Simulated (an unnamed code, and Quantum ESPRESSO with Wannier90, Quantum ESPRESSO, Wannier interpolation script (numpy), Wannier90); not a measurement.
# SiOs in the unnamed code and in Quantum ESPRESSO with Wannier90

Aim: run one cell of SiOs through two programs and see how far the Hall conductivities agree.

Main program and level: unnamed code, and Quantum ESPRESSO with Wannier90; PBE, plane waves, spinors with spin–orbit coupling; Wannier interpolation.

## Step 1: Starting point

The structure is cubic, space group Pm-3m (No. 221). Conventional cell: a = 2.938 Å, b = 2.938 Å, c = 2.938 Å, α = 90.00°, β = 90.00°, γ = 90.00°. Nearest to Si lie 8 Os at 2.54 Å. Os has 8 Si at 2.54 Å nearest. Farther neighbours are not listed.

The cell is taken from the Materials Project. The cell comes from a database of computed structures and need not be a phase that has been made.

## Step 2: The state with spin–orbit coupling, the unnamed code

A spin Hall current needs spin–orbit coupling here, so the states are spinors from the start. The run fixes the density and the energy scale for the windows of the Wannier step. A path through the zone is solved too, as a test for the model.

input.yaml

```yaml
crystal:
  lattice:
    - [2.937789, 0.0, 0.0]
    - [0.0, 2.937789, 0.0]
    - [0.0, 0.0, 2.937789]
  atoms:
    - { symbol: Si, position: [0.5, 0.5, 0.5] }
    - { symbol: Os, position: [0.0, 0.0, 0.0] }
kpoints:
  mp_grid: { grid: [7, 7, 7] }
  band_path:
    path:
      - [0.0, 0.0, 0.0]
      - [0.0, 0.5, 0.0]
      - [0.5, 0.5, 0.0]
      - [0.0, 0.0, 0.0]
      - [0.5, 0.5, 0.5]
      - [0.0, 0.5, 0.0]
    npoints: 15
scf:
  occupations: { method: fermi_dirac, width: 0.05 }
  n_extra_bands: 16
  max_iter: 120
hamiltonian:
  xc: pbe
magnetization:
  noncollinear: true
  spin_orbit: true
output:
  write_bands: true
  eigenvalues: true
checkpoint:
  write: ck
basis:
  ecutwfc: "500 eV"
```

Run with:

```bash
$ dft run input.yaml --threads 2 --pin off --max-ram 6144MiB --backend cpu --events-out ev --progress --plain --runs-dir out
```

Numbers of over 12 decimals in the logs are rounded to 6 here.

Output:

```text
scf.n_extra_bands = 16 over 20 filled bands (N_el = 20.0): the run solves 36 bands
Engine: dft, aarch64-unknown-linux-gnu
Pseudopotentials: kind: paw_fr
Pseudopotential: Si, paw_fr, valence charge 4, recommended cutoff 420 eV (normal), Si.paw#standard-fr
Pseudopotential: Os, paw_fr, valence charge 16, recommended cutoff 420 eV (normal), Os.paw#standard-fr
Functional definition: PBE
[...]
k-point 0: bands = [... 16 lower, 20.0348, 20.0348, 20.7111, 20.7111, 22.4412, 22.4412, 23.2299, 23.2299, ... 12 higher]
  k-point 1: bands = [... 16 lower, 19.4230, 19.4230, 20.4211, 20.4211, 21.8645, 21.8645, 23.9298, 23.9298, ... 12 higher]
  k-point 2: bands = [... 16 lower, 18.2195, 18.2195, 20.5532, 20.5532, 21.3038, 21.3038, 26.0127, 26.0127, ... 12 higher]
  k-point 19: bands = [... 16 lower, 20.2351, 20.2351, 21.2303, 21.2303, 21.5797, 21.5797, 24.0335, 24.0335, ... 12 higher]
[key lines of the parts left out:]
SCF converged after 7 iterations
Magnetization: |M| = 0.0000 μB,  M = (+0.0000, +0.0000, +0.0000) μB
Free energy (F): -12050.222205 eV
Fermi energy:    20.795000 eV
```

Wall time 5.3 s (2 threads of Arm Neoverse V2, shared host); peak memory 0.37 GiB.

Read from the output:

```yaml
fermi_energy: 20.80 eV
```

The run, held to time reversal, converged; its Fermi energy lies at 20.80 eV on this program's zero.

## Step 3: Wannier functions

The dense sums are done on a tight-binding model made from this coarse mesh. The frozen window covers the Fermi energy, where the model has to be best; the outer window reaches high to give the trial orbitals states to project on.

Trial orbitals: Si 3s, Si 3p, Os 6s, Os 6p and Os 5d (26 spinor functions). The windows are counted from the Fermi energy of the run before: outer to 45.8 eV above it, frozen to 3.0 eV.

input.yaml, the sections that differ from step 2:

```yaml
kpoints:
  mp_grid: { grid: [7, 7, 7] }
checkpoint:
  read: ck
output:
  wannier:
    kmesh: [5, 5, 5]
    projections:
      - { species: Si, l: s, shell: 3 }
      - { species: Si, l: p, shell: 3 }
      - { species: Os, l: s, shell: 6 }
      - { species: Os, l: p, shell: 6 }
      - { species: Os, l: d, shell: 5 }
    seedname: w
    disentanglement: { window: [6.53, 66.55], frozen_window: [6.53, 23.8] }
# crystal, scf, hamiltonian, magnetization, basis: as in step 2
```

Output:

```text
Os: the file doesn't list 6p, so it is added from the neutral free atom; the dataset's partial waves leave at most 5.1e-3 of an orbital's norm unspanned inside its sphere
[...]
Crystal: 2 atoms, lattice volume = 25.355 Å³
Basis set: ecut = 500 eV, 619 PW (Γ)
Bands: 36, of which v1, the nominal top of the filled ones, is band 20 counted from 1 (19 counted from 0)
[...]
k-point 0: bands = [... 16 lower, 20.0348, 20.0348, 20.7111, 20.7111, 22.4412, 22.4412, 23.2299, 23.2299, ... 12 higher]
  k-point 1: bands = [... 16 lower, 19.4230, 19.4230, 20.4211, 20.4211, 21.8645, 21.8645, 23.9298, 23.9298, ... 12 higher]
  k-point 2: bands = [... 16 lower, 18.2195, 18.2195, 20.5532, 20.5532, 21.3038, 21.3038, 26.0127, 26.0127, ... 12 higher]
  k-point 19: bands = [... 16 lower, 20.2351, 20.2351, 21.2303, 21.2303, 21.5797, 21.5797, 24.0335, 24.0335, ... 12 higher]
[key lines of the parts left out:]
SCF converged after 2 iterations
Magnetization: |M| = 0.0000 μB,  M = (+0.0000, +0.0000, +0.0000) μB
Free energy (F): -12050.222205 eV
Fermi energy:    20.794992 eV
```

Wall time 13 s (2 threads); peak memory 0.67 GiB; 24 s of CPU time.

The run wrote the overlaps, projections and energies for the next step.

## Step 4: Berry-phase sums

Now the model is summed over the zone. Several meshes show the convergence; the finer ones use the symmetry of the state to skip equivalent points.

A script picks the subspace from the projections, lowers the spread by a short descent, and takes spin and orbital operators from the orthonormalised projections. Pairs of states closer than 0.02 eV are damped in the spin and orbital sums (the key broadening serves the optics alone). Meshes are rounded to multiples of the Wannier mesh, and the results are averaged over the point group, which imposes its zeros and equalities. The tops of the windows are set anew from the energies on the Wannier mesh. 

berry.in

```
seed = w
model = projections
fermi_energy = 20.79500
temperature = 100
threads = 2
electrons = 12
meshes = 35 35 35  70 70 70  105 105 105
reduce_mesh = true
outer_window = 6.53 65.84
frozen_window = 6.53 23.80
subspace_iterations = 15
spread_steps = 150
start = atomic
broadening = 0.05
bands_file = bands.tsv
path = 0 0 0  0 0.5 0  0.5 0.5 0  0 0 0  0.5 0.5 0.5  0 0.5 0
check_window = 1.5
```

Run with:

```bash
$ python berry.py berry.in
```

Output:

```text
Wannier interpolation of Berry-phase quantities

 bands 76, functions 26, k-points 125 (5 5 5), neighbours 6
 states in the outer window: 60 to 66; frozen: 12 to 18
 subspace: Omega_I = 20.6715 A^2 after 15 iterations; least singular value of the projections 1.06e-01; spread descent 150 steps; share on the trial orbitals 0.9836
 total spread 27.0136 A^2
   n      centre (A)                     spread (A^2)
   1    1.2192    1.7915    1.2584     0.9361
   2    1.2390    1.0544    1.6317     0.8918
   3    1.3945    1.5008    1.9556     0.9021
   4    1.4817    1.4721    1.0011     0.9277
   5    1.9504    1.5249    1.3502     0.8940
   6    1.8984    1.4596    1.6015     0.9442
[...]
sums are averaged over 96 operations of the point group (48 with time reversal)
 Fermi level of the model for 12 electrons at 100 K: 20.8884 eV (+93 meV from the typed one)

 bands on the path within 1.5 eV of the Fermi level: miss against the run's own, r.m.s. 46.9 meV, largest 242 meV (458 levels)
 model ready after 18 s

 anomalous Hall conductivity at the Fermi level (S/cm)
   mesh            T = 0: yz          zx          xy    |  T: yz          zx          xy       seconds   points summed
   35   35   35          0.0         0.0         0.0  |         0.0         0.0         0.0      24.6     42875
   70   70   70          0.0         0.0         0.0  |         0.0         0.0         0.0       8.7     15000
  105  105  105          0.0         0.0         0.0  |         0.0         0.0         0.0      20.4     35750
 mesh 35 35 35: spin Hall z:xy x:yz y:zx    -280.7    -280.7    -280.7; orbital    2233.2    2233.2    2233.2; Nernst   0.000   0.000   0.000
 mesh 70 70 70: spin Hall z:xy x:yz y:zx    -279.3    -279.3    -279.3; orbital    2238.6    2238.6    2238.6; Nernst   0.000   0.000   0.000
 mesh 105 105 105: spin Hall z:xy x:yz y:zx    -280.7    -280.7    -280.7; orbital    2237.5    2237.5    2237.5; Nernst   0.000   0.000   0.000
 largest part removed by the averaging on the shifted mesh 35 35 35 (noise of model and mesh): ahc 3, shc 21, ohc 36

 at the Fermi level, T = 100 K: states below 12.000, density of states 0.261 /eV a cell
[...]
plasma energies xx yy zz (eV):    5.010    5.010    5.010
[...]
spin Hall conductivity ((hbar/e) S/cm); rows current, columns field
   x         0.0        0.0        0.0
             0.0        0.0     -280.7
             0.0      280.7        0.0
   y         0.0        0.0      280.7
             0.0        0.0        0.0
          -280.7        0.0        0.0
   z         0.0     -280.7        0.0
           280.7        0.0        0.0
             0.0        0.0        0.0
 orbital (atom-centred) Hall conductivity ((hbar/e) S/cm); rows current, columns field
   x         0.0        0.0        0.0
             0.0        0.0     2237.5
             0.0    -2237.5        0.0
   y         0.0        0.0    -2237.5
             0.0        0.0        0.0
          2237.5        0.0        0.0
   z         0.0     2237.5        0.0
         -2237.5        0.0        0.0
             0.0        0.0        0.0
[...]
done after 71 s
```

Run time: 72 s. Hardware: 2 threads; peak memory 0.38 GiB; 2.2 min of CPU time.

Counting electrons on the dense mesh moves the Fermi energy by +93 meV from the typed one; the mesh and smearing of the self-consistent run and the miss of the model all enter. All sums of the script use the moved value.

The model follows the run's bands within 1.5 eV of the Fermi energy to 47 meV r.m.s. and 242 meV at worst, inside the 50 and 400 meV that were set as limits.

On the meshes from coarse to fine the spin Hall component z:xy at 100 K reads -281, -279 and -281 (hbar/e) S/cm. The last step changes it by under 1 %, so at the Fermi energy the sum has settled for this model.

T = 100 K, mesh [105, 105, 105]. Spin Hall conductivity, z:xy = x:yz = y:zx against shift of the Fermi energy, zero at the neutral filling:

shift of the Fermi energy (eV), spin Hall conductivity, z:xy = x:yz = y:zx ((hbar/e) S/cm) and a bar from the least value:
```
    -1.50        231 ############################
    -1.40        265 ##############################
    -1.30        193 ##########################
    -1.20         72 ####################
    -1.10         50 ###################
    -1.00         48 ###################
    -0.90         76 #####################
    -0.80         65 ####################
    -0.65        -11 ################
    -0.55        -41 ###############
    -0.45        -97 ############
    -0.35       -156 #########
    -0.25       -326 #
    -0.15       -342 
    -0.05       -316 #
     0.00       -281 ###
     0.05       -172 ########
     0.15        -63 ##############
     0.25        -48 ###############
     0.35        -51 ##############
     0.45        -58 ##############
     0.55        -66 ##############
     0.65        -74 #############
     0.80        -80 #############
     0.90        -86 #############
     1.00        -78 #############
     1.10        -75 #############
     1.20        -76 #############
     1.30        -58 ##############
     1.40        -17 ################
     1.50         42 ###################
```

## Step 5: SCF on spinors, Quantum ESPRESSO

The second program starts from the same cell.

scf.in

```
&control
  calculation = 'scf', prefix = 'w', outdir = './tmp', pseudo_dir = './pseudo'
/
&system
  ibrav = 0, nat = 2, ntyp = 2
  ecutwfc = 63
  occupations = 'smearing', smearing = 'mp', degauss = 0.009996
  nbnd = 37
  noncolin = .true., lspinorb = .true.
/
&electrons
  conv_thr = 1e-09, mixing_beta = 0.4, mixing_mode = 'plain', electron_maxstep = 100
/
CELL_PARAMETERS angstrom
 2.93778900 0.00000000 0.00000000
 0.00000000 2.93778900 0.00000000
 0.00000000 0.00000000 2.93778900
ATOMIC_SPECIES
 Si 1.0 Si.upf
 Os 1.0 Os.upf
ATOMIC_POSITIONS crystal
 Si 0.50000000 0.50000000 0.50000000
 Os 0.00000000 0.00000000 0.00000000
K_POINTS automatic
 9 9 9 0 0 0
```

Run with:

```bash
$ OMP_NUM_THREADS=1 mpirun -n 2 pw.x -nk 2 -in scf.in > scf.out
```

Output:

```text
[excerpt: banner, timings and solver notes left out]
Program PWSCF v.7.5 starts
     bravais-lattice index     =            0
     lattice parameter (alat)  =       5.5516  a.u.
     unit-cell volume          =     171.1033 (a.u.)^3
     number of atoms/cell      =            2
     number of atomic types    =            2
     number of electrons       =        20.00
     number of Kohn-Sham states=           37
[...]
Called by electrons:
     Called by c_bands:
     Called by *egterg:
     Called by h_psi:
     General routines
     Parallel routines
=------------------------------------------------------------------------------=
   JOB DONE.
=------------------------------------------------------------------------------=
=------------------------------------------------------------------------------=
   JOB DONE.
=------------------------------------------------------------------------------=
[key lines of the parts left out:]
!    total energy              =    -211.25469864 Ry
the Fermi energy is    20.9358 ev
convergence has been achieved in   8 iterations
```

Numbers from this step:

* Fermi energy: 20.94 eV

The run, held to time reversal, converged; its Fermi energy lies at 20.94 eV on this program's zero.

## Step 6: Non-self-consistent run

This interface needs every point of a uniform mesh, without symmetry, and many empty states for the outer window.

nscf.in

```
&control
  calculation = 'nscf', prefix = 'w', outdir = './tmp', pseudo_dir = './pseudo', verbosity = 'low'
/
&system
  ibrav = 0, nat = 2, ntyp = 2
  ecutwfc = 63
  occupations = 'smearing', smearing = 'mp', degauss = 0.009996
  nbnd = 62
  noncolin = .true., lspinorb = .true.
  nosym = .true., noinv = .true.
/
&electrons
  conv_thr = 1e-09, mixing_beta = 0.4, mixing_mode = 'plain', electron_maxstep = 100, diago_full_acc = .true.
/
CELL_PARAMETERS angstrom
 2.93778900 0.00000000 0.00000000
 0.00000000 2.93778900 0.00000000
 0.00000000 0.00000000 2.93778900
ATOMIC_SPECIES
 Si 1.0 Si.upf
 Os 1.0 Os.upf
ATOMIC_POSITIONS crystal
 Si 0.50000000 0.50000000 0.50000000
 Os 0.00000000 0.00000000 0.00000000
K_POINTS crystal
125
 0.0000000000 0.0000000000 0.0000000000 0.00800000
 0.0000000000 0.0000000000 0.2000000000 0.00800000
 0.0000000000 0.0000000000 0.4000000000 0.00800000
 ... (the rest of the uniform mesh)
```

Run with:

```bash
$ OMP_NUM_THREADS=1 mpirun -n 2 pw.x -nk 2 -in nscf.in > nscf.out
```

Output:

```text
[excerpt: banner, timings and solver notes left out]
[banner, memory and clock lines left out]
     bravais-lattice index     =            0
     lattice parameter (alat)  =       5.5516  a.u.
     unit-cell volume          =     171.1033 (a.u.)^3
     number of atoms/cell      =            2
     number of atomic types    =            2
     number of electrons       =        20.00
     number of Kohn-Sham states=           62
     kinetic-energy cutoff     =      63.0000  Ry
     charge density cutoff     =     252.0000  Ry
[...]
Dense  grid:    11513 G-vectors     FFT dimensions: (  30,  30,  30)
     The potential is recalculated from file :
     ./tmp/w.save/charge-density
     Starting wfcs are   28 randomized atomic wfcs +   34 random wfcs
     Band Structure Calculation
     End of band structure calculation
     Number of k-points >= 100: set verbosity='high' to print the bands.
     the Fermi energy is    20.8407 ev
     (compare with:    20.9358 eV, computed in scf)
     XML data file, pseudopotentials, collected wavefunctions
```

Hardware: 2 MPI ranks.

## Step 7: Overlaps, projections and spin matrices

Overlaps between neighbouring points give spreads and the position operator; the spin matrices serve the spin current.

pw2wan.in

```
&inputpp
  outdir = './tmp', prefix = 'w', seedname = 'w'
  write_mmn = .true., write_amn = .true., write_spn = .true., spn_formatted = .true.
/
```

Run with:

```bash
$ OMP_NUM_THREADS=1 mpirun -n 2 pw2wannier90.x -in pw2wan.in > pw2wannier90.out
```

Output:

```text
[excerpt: banner, timings and solver notes left out]
[banner, memory and clock lines left out]
     Reading nscf_save data
     ./tmp/w.save/
     IMPORTANT: XC functional enforced from input :
     Exchange-correlation= PBE
                           (   1   4   3   4   0   0   0)
     Any further DFT definition will be discarded
     Please, verify this is what you really want
     Reading collected, re-writing distributed wavefunctions
      Spin CASE ( non-collinear )
  Wannier mode is: standalone
  -----------------
  *** Reading nnkp
  -----------------
[...]
0.500000    0.500000    0.500000  1  1  1    1.000000
[... cut ...]
  *** Compute  A projections
  Number of local k points =      125
  AMN calculated
  ---------------
  *** Compute  M
  ---------------
  Number of local k points =      125
  MMN calculated
  ------------------
  *** Compute  Spin
  ------------------
  Number of local k points =      125
  SPIN calculated
  *** Orbital terms are not computed
  *** SHC terms are not computed
  ----------------
  *** Write bands
  ----------------
  *** Plot info is not printed
  *** Parity info is not printed
  ------------
  *** Stop pp
  ------------
     Internal routines:
     Internal routines:
```

## Step 8: Wannier90

The subspace is chosen for smoothness across the zone with the frozen states kept; with no localisation steps the functions are the projections of the trial orbitals on that subspace.

w.win

```
num_wann = 26
num_bands = 54
exclude_bands = 1-8
dis_win_max = 57.35
dis_froz_max = 23.94
dis_num_iter = 40
dis_conv_tol = 1e-7
dis_mix_ratio = 0.8
num_iter = 0
conv_tol = 1e-6
conv_window = 4
num_print_cycles = 50
guiding_centres = true
spinors = true
spn_formatted = true
write_u_matrices = true
begin projections
f=0.500000,0.500000,0.500000:s;p
f=0.000000,0.000000,0.000000:s;p;d
end projections
begin unit_cell_cart
ang
 2.93778900 0.00000000 0.00000000
 0.00000000 2.93778900 0.00000000
 0.00000000 0.00000000 2.93778900
end unit_cell_cart
begin atoms_frac
Si 0.50000000 0.50000000 0.50000000
Os 0.00000000 0.00000000 0.00000000
end atoms_frac
mp_grid = 5 5 5
begin kpoints
 0.0000000000 0.0000000000 0.0000000000
 0.0000000000 0.0000000000 0.2000000000
 0.0000000000 0.0000000000 0.4000000000
 ... (the rest of the uniform mesh)
end kpoints
```

Run with:

```bash
$ OMP_NUM_THREADS=1 mpirun -n 2 wannier90.x w > wannier90.out
```

Output:

```text
[excerpt: banners, tables of k-points and intermediate centres left out]
                                    SYSTEM
                                    ------
                              Lattice Vectors (Ang)
                    a_1     2.937789   0.000000   0.000000
                    a_2     0.000000   2.937789   0.000000
                    a_3     0.000000   0.000000   2.937789
                   Unit Cell Volume:      25.35489  (Ang^3)
                        Reciprocal-Space Vectors (Ang^-1)
                    b_1     2.138746   0.000000   0.000000
[...]
 All done: wannier90 exiting
```

Wannier90's subspace iteration was stopped at its cap, which is common practice; the check of the interpolation is the first test of the model.

This step gave:

```
gauge-invariant spread : 22.68 Å²
diagonal spread        : 8.77e-4 Å²
off-diagonal spread    : 16.03 Å²
total spread           : 38.71 Å²
```

Interpolated by postw90 (geninterp) along a path through the zone, the model misses the run's bands near the Fermi energy by 23 meV r.m.s. (102 meV at most).

[end of part 1 of 2]

[Logs and program files are shortened in this print: banners, set-up blocks, solver, clock and traceback lines can be left out without a mark of their own.]

[Logs are printed without paths, hosts, clocks, repeated set-up lines and the standing remarks that a program may print on its own settings, such as how far it seeks lower states.]

[Hosts, paths, dates, database ids (printed as entryN), source tags and the programs' standing remarks are cut or masked in the printed files.]

[Where a cell is said to come from a database of computed structures, the database is the Materials Project.]

[Lattice constants of own cells that a recipe calls measured were typed without a cited source.]
